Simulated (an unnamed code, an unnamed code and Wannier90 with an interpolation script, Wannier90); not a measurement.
In doubt: one-shot GW on d or f shells is unsure, so the values of those runs are not to be relied on.

Rows from a G0W0 calculation on Cu2O (Cuprite) (unnamed code; G0W0 on LDA, plane waves, PAW; 4×4×4 mesh, 322 empty bands, screening to 150 eV), in eV. Spin-orbit coupling is left out.

The database entry behind the starting cell differs from later determinations by our own check (0.1 to 0.3 % short, probably kX units), so it need not match the best structure at ambient conditions.

```
row  k  band   start       Σx  Σc at the solution      Vxc
  A  Γ   v13   8.533  -47.068               9.797  -37.184
  B  Γ    v4   8.989  -47.796               9.359  -38.312
  C  Γ    v1  10.541  -41.039               6.294  -34.725
  D  Γ    c1  11.079  -31.039              -1.561  -33.426
  E  Γ    v7   8.794  -48.207              10.031  -38.104
  F  Γ   v10   8.637  -46.896               9.407  -37.451
```

Question: Work out each quasiparticle level and how far it moved.

The quasiparticle equation reads E = start + Σx + Σc(E) − Vxc.

| row | E (eV) | shift (eV) |
| --- | --- | --- |
| A | 8.447 | −0.086 |
| B | 8.864 | −0.125 |
| C | 10.521 | −0.020 |
| D | 11.904 | +0.826 |
| E | 8.722 | −0.072 |
| F | 8.599 | −0.038 |

Limits: not at the basis limit; d shell near the gap, gap tends to lie low; coarse k mesh.

The run (unnamed code, G0W0, LDA, Cu2O, 6 atoms, k-mesh 4×4×4, cutoff 420 eV, 322 empty bands, screening cutoff 150 eV, contour deformation) took 3.8 min on 8 threads of Arm Neoverse V1, shared host.

[Paths, hosts, dates, memory and timing lines, banners, echoed tables and standing remarks are left out of the program output.]

[Logs are printed without paths, hosts, clocks, repeated set-up lines and the standing remarks that a program may print on its own settings, such as how far it seeks lower states.]

[Runs of the session that timed out or met a known fault of the program may be left out.]

[Hosts, paths, dates, database ids (printed as entryN), source tags and the programs' standing remarks are cut or masked in the printed files.]
